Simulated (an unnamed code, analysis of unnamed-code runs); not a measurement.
# Charge state −1 of N_O in MgO (Fm-3m), part 2 of 2

How does the lattice of MgO (Fm-3m) respond to N_O at charge −1, and which states lie at the filling edge? The model is a cell of 54 host atoms with 1 O taken out and 1 N put in.

unnamed code; plane-wave PAW DFT, PBEsol; relaxation and single points of a defect supercell at fixed charge in a uniform background.

So far: Set-up; Geometry, PBEsol.

## Step 3: Single point

Level of this step: plane-wave PAW DFT, PBEsol; single point of a charged defect supercell on the structure relaxed with PBEsol; PAW set soft_1 (unnamed code).

Defect states can disperse in a cell of this size, so the energy is taken again at a 2×2×2 shifted mesh, on the relaxed structure. This run also reports how far each state near the gap is spread.

The sampling is now a 2×2×2 shifted mesh.

The input, qm1.point/input.yaml:

```yaml
crystal:
  checkpoint: "../qm1.relax_smeared.run"
  host: checkpoint
total_charge: -1
basis:
  ecutwfc: 420
  xc_grid: 2
hamiltonian:
  xc: pbesol
  pseudopotentials: { kind: paw, paw: { folder: soft_1 }, xc_functional: pbe }
kpoints:
  mp_grid: { grid: [2, 2, 2], shift: [0.5, 0.5, 0.5] }
scf:
  occupations: { method: fermi_dirac, width: 0.01 }
  max_iter: 60
output:
  forces: true
  eigenvalues: true
  charged_corrections:
    epsilon: 3.24
    static_epsilon: 10.37
    defect_position: [0.5, 0.5, 0.5]
  eigenstates: { localisation: true }
  populations: true
  band_densities: [{ bands: [v1, v1] }, { bands: [c1, c1] }]
  write_density: true
  write_potential: true
  volumetric_format: npy
checkpoint:
  read: "../qm1.relax_smeared.run"
  write: "../qm1.point.run"
  compress: false
  write_wavefunctions: false
  write_every: 100000
```

The run is started by

```
$ dft run input.yaml --threads 4 --pin off --max-ram 11304MiB --backend cpu --events-out ev --progress --plain --runs-dir out
```

Numbers of over 12 decimals in the logs are rounded to 6 here.

What it wrote:

```text
[...]
Warning: the atoms were moved onto the symmetric positions of the space group found under crystal.symmetry.tolerance 1.0e-5 (fractional; [...]
Warning: crystal.symmetry: narrowed to the stabiliser of the k-point mesh — unitary ops 48 → 12; [...]
Warning: checkpoint.read: the run can stay near the saved state's solution: 44 site(s) moved relative to the saved geometry (max |Δs| = 3.135e-6 fractional); [...]
crystal.checkpoint: the structure is that of <dir>, a `relax` run, at its step 5: its result, under pbesol at a charge of -1 e; 54 atoms read, 0 with a starting moment; crystal.structure_sha256 for this input is
[...]
Crystal: 54 atoms, lattice volume = 505.423 Å³
Basis set: ecut = 420 eV, 9841 PW (Γ), exchange–correlation on 120×120×120 points (8 copies of the dense FFT grid, shifted against one another)
Bands: 270, of which v1, the nominal top of the filled ones, is band 216 counted from 1 (215 counted from 0)
Symmetry: 12 space group operations
k-points: 2 of 8
[...]
iter 1 solved again at ethr=3.02e-5 eV; its pass at ethr=3.10e-3 eV (dr2=1.30e-1 eV) is discarded
[...]
SCF iter   7: F=-66653.803025 eV  HF=-66653.803025 eV  |F-HF|=2.06e-8  |Δ(HF+E_count)|=   9.95e-8  Δρ=4.40e-6  dr2=3.55e-8  ethr=2.31e-11  ⟨swp⟩=14.5  Hψ=3487  notcnv=0
SCF 1 converged in 7 iterations: F = -66653.803025 eV  dr2 = 3.55e-8
[...]
SCF converged after 7 iterations
Free energy (F): -66653.803025 eV
[...]
Internal energy: -66653.803025 eV  (E = F + TS)
E sigma→0 (E₀):  -66653.803025 eV
Fermi energy:    11.149068 eV
[...]
--- Forces (eV/Å), atoms counted from 1 ---
  atom   1  Mg    -0.00000000    -0.00000000     0.00000000
  atom   2  O      0.00064353     0.00064353     0.00064353
  [... 19 atoms left out ...]
  atom  22  O      0.01899434     0.00009089     0.01899434
  [... 1 atom left out ...]
  atom  24  O      0.00000000    -0.01877843     0.01877843
  [... 3 atoms left out ...]
  atom  28  N      0.00000000     0.00000000    -0.00000000
  atom  29  Mg     0.00023889     0.00023889    -0.04234185
  [... 3 atoms left out ...]
  atom  33  Mg     0.00023889    -0.04234185     0.00023889
  [... 1 atom left out ...]
  atom  35  Mg     0.04234185    -0.00023889    -0.00023889
  [... 4 atoms left out ...]
  atom  40  O      0.01877843    -0.01877843     0.00000000
  [... 4 atoms left out ...]
  atom  45  Mg    -0.04234185     0.00023889     0.00023889
  [... 1 atom left out ...]
  atom  47  Mg    -0.00023889     0.04234185    -0.00023889
  [... 3 atoms left out ...]
  atom  51  Mg    -0.00023889    -0.00023889     0.04234185
  [... 3 atoms left out ...]
  max |Σ_I F_I| component: 2.15e-17 eV/Å
--- Charged-cell corrections in eV (Makov–Payne, q = -1.000 e, ε = 3.240 of the electrons, 10.370 with the ions) ---
[...]
E_corr1          = +0.805746  (monopole, q²α_M/2εL)
  F Makov-Payne    = n/a  (the rows are of the electrons' constant alone; dft place-levels tells what screens the charge)
[...]
--- Band table (eV) ---
[...]
--- Löwdin populations: 54 sites ---
  site symbol       q [e]
     0     Mg      8.4770
     1      O      7.3849
  [... 19 atoms left out ...]
    21      O      7.3865
  [... 1 atom left out ...]
    23      O      7.3865
  [... 3 atoms left out ...]
    27      N      6.9295
    28     Mg      8.4957
  [... 3 atoms left out ...]
    32     Mg      8.4957
  [... 1 atom left out ...]
    34     Mg      8.4957
  [... 4 atoms left out ...]
    39      O      7.3865
  [... 4 atoms left out ...]
    44     Mg      8.4957
  [... 1 atom left out ...]
    46     Mg      8.4957
  [... 3 atoms left out ...]
    50     Mg      8.4957
  [... 3 atoms left out ...]
  spilling = 0.009586 (of n_electrons = 432.000000)
--- Band densities, each state counted as filled ---
  window                                       electrons  max residual (eV)  cut levels
  bands: [v1, v1]                               2.000000             2.0e-9           1
  bands: [c1, c1]                               2.000000             1.3e-4           0
```

The job ended after 11 s (4 threads of Arm Neoverse V2, shared host; peak memory 1.5 GiB; 43 s of CPU time).

Under PBEsol at a 2×2×2 shifted mesh the largest force component on this structure is 0.04 eV/Å.

States next to the filling edge at the first k-point, on the run's own zero (eigenstates.tsv). The participation number counts the atoms that a state is spread over, of 54; bands count from 0.

| spin | band | energy (eV) | occupation | participation | largest share on | share |
| --- | --- | --- | --- | --- | --- | --- |
| both | 210 | 7.502 | 2.00 | 25.4 | O2 | 0.07 |
| both | 211 | 7.757 | 2.00 | 26.7 | O6 | 0.05 |
| both | 212 | 7.757 | 2.00 | 26.7 | O14 | 0.05 |
| both | 213 | 9.079 | 2.00 | 2.6 | N28 | 0.61 |
| both | 214 | 9.235 | 2.00 | 2.7 | N28 | 0.59 |
| both | 215 | 9.235 | 2.00 | 2.7 | N28 | 0.59 |
| both | 216 | 13.056 | 0.00 | 53.0 | O6 | 0.02 |
| both | 217 | 14.931 | 0.00 | 52.6 | O6 | 0.02 |
| both | 218 | 15.575 | 0.00 | 50.7 | O2 | 0.03 |
| both | 219 | 15.597 | 0.00 | 50.3 | O18 | 0.04 |
| both | 220 | 15.597 | 0.00 | 50.3 | O14 | 0.03 |

Under PBEsol at the first k-point of a 2×2×2 shifted mesh, the highest filled state is spread over 3 of 54 atoms, and the lowest empty one, 3.82 eV above it, is spread over 53 of 54 atoms.

Löwdin populations of the atoms near the centre, and their excess over far atoms of the same element, which can also hold differences between inequivalent host sites (the log counts sites from 0):

| atom | distance from the centre (Å) | electrons | excess |
| --- | --- | --- | --- |
| N28 | 0.00 | 6.929 | - |
| Mg47 | 2.05 | 8.496 | 0.022 |
| Mg29 | 2.05 | 8.496 | 0.022 |
| Mg45 | 2.05 | 8.496 | 0.022 |
| Mg35 | 2.06 | 8.496 | 0.022 |
| Mg51 | 2.06 | 8.496 | 0.022 |
| Mg33 | 2.06 | 8.496 | 0.022 |
| O24 | 3.01 | 7.387 | 0.003 |

Smooth density of the highest filled band in the ac plane at fractional y = 0.500, through the centre, with atoms of O and N within 0.45 Å of it.

Ten steps, logarithmic in the rise over the least value, from '_' (0.00 Å⁻³) to '@' (0.72 Å⁻³), each cell a mean:
```
__....____________________________________________
__::----..____________....________________________
__..==++::____________..::::______________________
____::==++--..________..--::______________________
______..++**--________..--::______________________
________::==::__________..::..____________________
__________..____........__________________________
______________..::------..________________________
______________::--++++++--::______________________
______________::==++####**--..____________________
____........__..--++##@@@@++--..______........____
____::::----____::--**%%@@%%**==::____::--::::..__
____..::::::..____::--++%%@@%%**--..____::::::..__
____________________..--**%%%%**==::..____________
______________________..--++****==--..____________
________________________..--====--::..____________
__________________________..::::::..______________
______________________..____________..::::________
______________________..--..________..==++::______
______________________..--::________..--++==::____
______________________..::::__________..::++++::__
________________________..::______________--==--..
__________________________________________..::::..
__________________________________________________
```
Columns run along a (8.9 Å), rows up along c (8.9 Å). Atoms in or near the plane, at fractional coordinates: O at (0.17, 0.17), O at (0.16, 0.50), O at (0.16, 0.84), O at (0.50, 0.16), N at (0.50, 0.50), O at (0.50, 0.84), O at (0.84, 0.16), O at (0.84, 0.50), O at (0.83, 0.83).

Smooth density of the lowest empty band in the ac plane at fractional y = 0.500, through the centre, with atoms of O and N within 0.45 Å of it.

Ten steps, logarithmic in the rise over the least value, from '0' (0.000 Å⁻³) to '9' (0.054 Å⁻³), each cell a mean:
```
2101344442101234332223443
2034224442243124421331344
3168732442378613422687334
3159972343279951332699723
4326874133147861343389832
4432452023213541344236622
4443200022220001344431112
4444432111111122344443333
3222333210000123332223444
2023223210344112320231233
2168731210577521211587313
2069962110478750110589722
2237974011157862011279840
3322563022114653022125630
3443111233210221013321112
3334433333221000112344333
3212344443101122211124444
3123224442121023310221344
3158742442377413321576234
4259973342389842331589623
4327985133168961343279842
3432564134315651344336630
3443211234321111345431101
2334433333332222344443322
```
Columns run along a (8.9 Å), rows up along c (8.9 Å). Atoms in or near the plane, at fractional coordinates: O at (0.17, 0.17), O at (0.16, 0.50), O at (0.16, 0.84), O at (0.50, 0.16), N at (0.50, 0.50), O at (0.50, 0.84), O at (0.84, 0.16), O at (0.84, 0.50), O at (0.83, 0.83).

Valence density in the ac plane at fractional y = 0.500, through the centre, with atoms of O and N within 0.45 Å of it. It is the smooth field of the valence electrons, not physical close to the nuclei.

Ten even steps from '0' (0.1 e/Å³) to '9' (7.3 e/Å³), each cell a mean:
```
0000000000000000000000000
0011100000011000000110000
0025510000145300000353100
0027941000159720000388300
0003751000026730000158410
0000221000001210000012210
0000000000000000000000000
0000000000000000000000000
0000000000000000000000000
0011000000011000000110000
0025410000133200000253100
0027941000134410000289400
0014851000013420000147510
0000221000001210000012210
0000000000000000000000000
0000000000000000000000000
0000000000000000000000000
0011000000010000000110000
0025410000144200000253100
0027951000159610000288300
0003762000027730000158510
0000221000002320000013310
0000000000000000000000000
0000000000000000000000000
```
Columns run along a (8.9 Å), rows up along c (8.9 Å). Atoms in or near the plane, at fractional coordinates: O at (0.17, 0.17), O at (0.16, 0.50), O at (0.16, 0.84), O at (0.50, 0.16), N at (0.50, 0.50), O at (0.50, 0.84), O at (0.84, 0.16), O at (0.84, 0.50), O at (0.83, 0.83).

From the caveats of place-levels on the PBEsol run of this state at a 2×2×2 shifted mesh, each cut to its opening words:

- charge −1: its alignment with the host at atomic sites is doubtful: the cell is too small to show whether the defect's potential has decayed: take a larger one

## Step 4: What came out

```
charge                                                                 : −1
total moment                                                           : none, the run has no spin polarisation
energy gained in the first finished relaxation of this state as set up : 1.01 eV, from the randomly displaced start
largest displacement from the ideal sites                              : 0.05 Å
neighbours of N28                                                      : Mg 2.05, Mg 2.05, Mg 2.05, Mg 2.06, Mg 2.06, Mg 2.06 Å
correction by place-levels, image charge and alignment (PBEsol)        : 0.25 eV
move of N28 off its site                                               : 0.00 Å
highest filled state at the first k-point                              : spread over 3 of 54 atoms
lowest empty state at the first k-point                                : 3.82 eV above it, spread over 53 of 54 atoms
```

In words: At charge −1 the cell relaxes by 1.01 eV from its start (a figure that depends in part on that start) in its first finished relaxation; after the last one (PBEsol) atoms stand up to 0.05 Å from the ideal sites; at the first k-point the highest filled state is spread over 3 of 54 atoms and the lowest empty one lies 3.82 eV above it. place-levels (PBEsol) holds charge −1 at 0 μB, and puts (0/−1) at 1.29 eV above the valence top, with a gap of 4.62 eV. The energy fell by 1.008 eV from the randomly displaced start; against the sites as typed, Mg45 ends farthest off, by 0.05 Å, once the mean shift is taken out. Against a neutral run at the same places, place-levels reads the difference in charge as narrow (1.20 Å where it is widest against the cell, wide from 1.26 Å); the carrier so read can be that of either run. What this leaves open: the images are only 8.9 Å apart; PBEsol makes the gap too small and tends to spread out bound carriers.

[Logs are printed without paths, hosts, clocks, repeated set-up lines and the standing remarks that a program may print on its own settings, such as how far it seeks lower states.]

[Hosts, paths, dates, database ids (printed as entryN), source tags and the programs' standing remarks are cut or masked in the printed files.]

[A defect's name tells the site on which it was built; relaxed atoms can leave that site.]

[For some hosts the program warned that the k-mesh of the response run may be too coarse for force constants and the static dielectric constant; such warnings are not shown here.]
